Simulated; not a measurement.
# Collinear magnetic orders of hypothetical CoRu3N, part 2 of 2

Does hypothetical CoRu3N prefer parallel or opposed moments?

Plane-wave spin-polarised DFT; first run at PBE; each input names its own settings.

So far, largest site moment (μB): step 4 (start 1: ferro +) 1.98; step 5 (order 2, typed as antiferro q=(0,1/2,1/2) +−) 1.94.

In doubt: couplings from runs with rigid moments are approximate, which bears on exchange couplings and what follows from them.

## 6. Run 3 (antiferro q=(1/2,1/2,1/2) +−)

Level of this step: PBE; plane-wave spin-polarised DFT, collinear, default PAW files, self-consistent single point.

The density is converged from the given moments; the state reached depends on that start.

The cell is doubled to 10 atoms to hold this order.

This run holds the same structure in another cell (a 3.971 → 7.942 Å, b 7.942 → 5.616 Å, α 45.0 → 60.0°, β 90.0 → 45.0°, γ 90.0 → 45.0°).

The input, input.yaml:

```yaml
crystal:
  lattice:
    - [7.94152282, 0.0, 0.0]
    - [3.97076141, 3.97076141, 0.0]
    - [3.97076141, 0.0, 3.97076141]
  atoms:
    - { symbol: Ru, position: [0.5, 0.5, 0.5] }
    - { symbol: Ru, position: [0.0, 0.5, 0.5] }
    - { symbol: Ru, position: [0.0, 0.5, 0.0] }
    - { symbol: Ru, position: [0.5, 0.5, 0.0] }
    - { symbol: Ru, position: [0.0, 0.0, 0.5] }
    - { symbol: Ru, position: [0.5, 0.0, 0.5] }
    - { symbol: Co, position: [0.0, 0.0, 0.0], spin: 2.0 }
    - { symbol: Co, position: [0.5, 0.0, 0.0], spin: -2.0 }
    - { symbol: "N", position: [0.75, 0.5, 0.5] }
    - { symbol: "N", position: [0.25, 0.5, 0.5] }
magnetization:
  spin_polarized: true
kpoints:
  mp_grid: { grid: [5, 10, 10] }
hamiltonian:
  xc: pbe
scf:
  occupations: { method: fermi_dirac, width: 0.15 }
  lower_state_search: "off"
checkpoint:
  write: ground.run
  compress: false
  write_wavefunctions: false
  write_every: 100000
```

Run with:

```bash
$ dft run input.yaml --threads 2 --pin off --max-ram 5120MiB --backend cpu --events-out ev --progress --plain --runs-dir out
```

Numbers of over 12 decimals in the logs are rounded to 6 here.

Output:

```text
[...]
Crystal: 10 atoms, lattice volume = 125.214 Å³
Basis set: ecut = 420 eV, 2445 PW (Γ)
Bands: 88, of which v1, the nominal top of the filled ones, is band 70 counted from 1 (69 counted from 0)
Symmetry: 48 space group operations
[...]
k-points: 28 of 500
[...]
Starting moments: Σ|m| = 4 μB on 2 of 10 sites
[...]
Free energy (F): -46289.240252 eV
[...]
Internal energy: -46288.327804 eV  (E = F + TS)
E sigma→0 (E₀):  -46288.784028 eV
Entropy (-TS):   -0.912448 eV (-91.245 meV/atom)
Fermi energy:    19.619509 eV
[...]
[key lines of the parts left out:]
SCF converged after 27 iterations
Magnetization: 0.0000 μB (70.0000 up, 70.0000 down)
```

Run time: 21 s. Hardware: 2 threads of Arm Neoverse V2, shared host; peak memory 0.7 GiB.

Site moment by atom:

```tsv
atom	site moment (μB)
Ru1	0.00
Ru2	0.00
Ru3	0.00
Ru4	0.00
Ru5	0.00
Ru6	0.00
Co7	1.95
Co8	-1.95
N9	0.00
N10	0.00
```

The run ends antiferromagnetic, with moments up to 1.95 μB, 3.48 meV an atom below the first run in free energy.

## 7. Start 4: antiferro q=(0,0,1/2) +−

The density is converged from the given moments; the state reached depends on that start.

The cell is doubled to 10 atoms to hold this order.

This run holds the same structure in another cell (a 7.942 → 3.971 Å, b 5.616 → 3.971 Å, c 5.616 → 7.942 Å, α 60.0 → 90.0°, β 45.0 → 90.0°, γ 45.0 → 90.0°).

input.yaml, the sections that differ from step 6:

```yaml
crystal:
  lattice:
    - [3.97076141, 0.0, 0.0]
    - [0.0, 3.97076141, 0.0]
    - [0.0, 0.0, 7.94152282]
  atoms:
    - { symbol: Ru, position: [0.0, 0.5, 0.25] }
    - { symbol: Ru, position: [0.0, 0.5, 0.75] }
    - { symbol: Ru, position: [0.5, 0.5, 0.0] }
    - { symbol: Ru, position: [0.5, 0.5, 0.5] }
    - { symbol: Ru, position: [0.5, 0.0, 0.25] }
    - { symbol: Ru, position: [0.5, 0.0, 0.75] }
    - { symbol: Co, position: [0.0, 0.0, 0.0], spin: 2.0 }
    - { symbol: Co, position: [0.0, 0.0, 0.5], spin: -2.0 }
    - { symbol: "N", position: [0.5, 0.5, 0.25] }
    - { symbol: "N", position: [0.5, 0.5, 0.75] }
kpoints:
  mp_grid: { grid: [10, 10, 5] }
# magnetization, hamiltonian, scf, checkpoint: as in step 6
```

Output:

```text
[...]
Crystal: 10 atoms, lattice volume = 125.214 Å³
Basis set: ecut = 420 eV, 2459 PW (Γ)
Bands: 88, of which v1, the nominal top of the filled ones, is band 70 counted from 1 (69 counted from 0)
Symmetry: 16 space group operations
[...]
k-points: 63 of 500
[...]
Starting moments: Σ|m| = 4 μB on 2 of 10 sites
[...]
Free energy (F): -46289.321767 eV
[...]
Internal energy: -46288.418874 eV  (E = F + TS)
E sigma→0 (E₀):  -46288.870321 eV
Entropy (-TS):   -0.902894 eV (-90.289 meV/atom)
Fermi energy:    19.660589 eV
[...]
[key lines of the parts left out:]
SCF converged after 25 iterations
Magnetization: 0.0000 μB (70.0000 up, 70.0000 down)
```

Elapsed: 48 s, on 2 threads; peak memory 0.98 GiB.

The run ends antiferromagnetic, with moments up to 1.93 μB, 11.6 meV an atom below the first run in free energy.

## 8. Ranking

Lowest of the starts tried; no proof of the ground state. Ranking, by row:

```tsv
typed order	final state	order kept	energy over the lowest (meV an atom)	energy (meV a magnetic atom)	largest moment (μB)	net moment (μB a cell)	atoms
antiferro q=(0,1/2,1/2) +-	antiferromagnetic	yes	0	0	1.944	0	10
antiferro q=(0,0,1/2) +-	antiferromagnetic	yes	1.996	9.98	1.933	0	10
antiferro q=(1/2,1/2,1/2) +-	antiferromagnetic	yes	10.15	50.74	1.948	0	10
ferro +	ferromagnetic	yes	13.62	68.12	1.977	2.796	5
```

## 9. Against a Heisenberg model

Couplings from a run on the lowest state (rigid moments), for some of the shells:

```tsv
pair	distance (Å)	mean J (meV)	range within the shell (meV)
Co–Co	3.97	-3.50	0.035
Co–Co	5.62	-3.41	0.53
Co–Co	6.88	0.149	0
Co–Co	7.94	0.0824	0.19
Co–Co	8.88	0.0211	0.031
Co–Co	9.73	-0.0391	0
```

With E = −Σ J e·e over ordered pairs, summed pair by pair out to 11.23 Å, the orders cost (meV a magnetic atom):

```tsv
typed order	self-consistent	from the couplings
antiferro q=(0,1/2,1/2) +-	0.0	0.0
antiferro q=(0,0,1/2) +-	10.0	20.3
antiferro q=(1/2,1/2,1/2) +-	50.7	47.3
ferro +	68.1	85.9
```

## 10. Summary of results

| Quantity | Value |
| --- | --- |
| lowest state found | antiferromagnetic (typed antiferro q=(0,1/2,1/2) +−) |
| largest site moment in that state | 1.94 μB |
| net moment a cell in that state | 0 μB |
| next state | antiferromagnetic, 9.98 meV a magnetic atom higher |

**Reading.** Of the runs that finished, the antiferromagnetic state from the start «antiferro q=(0,1/2,1/2) +−» lies lowest, with moments up to 1.94 μB, 10.0 meV a magnetic atom below the next, another antiferromagnetic state. The moments on Co change by no more than 3 % between the orders, so they keep their size. The couplings rank the orders as the self-consistent runs do; the largest miss is 17.8 meV, on an order at 68.1 meV. These are free energies at a smearing of 0.15 eV. Over both relaxations the volume changed by -0.0 %. The shortest Co–Co distance went from 3.97 to 3.97 Å.

To bear in mind: Only free energies at a smearing of 0.15 eV are compared; with states at the Fermi level the differences shift at zero width. Only the starts of this study were tried; further patterns, canted and longer-period orders are not in the ranking. The program's own search for lower states was off in the run that this rests on. The compound is invented; its stability against other structures was not tested.

[Logs and program files are shortened in this print: banners, set-up blocks, solver, clock and traceback lines can be left out without a mark of their own.]

[Logs are printed without paths, hosts, clocks, repeated set-up lines and the standing remarks that a program may print on its own settings, such as how far it seeks lower states.]

[Hosts, paths, dates, database ids (printed as entryN), source tags and the programs' standing remarks are cut or masked in the printed files.]

[Where a cell is said to come from a database of computed structures, the database is the Materials Project.]
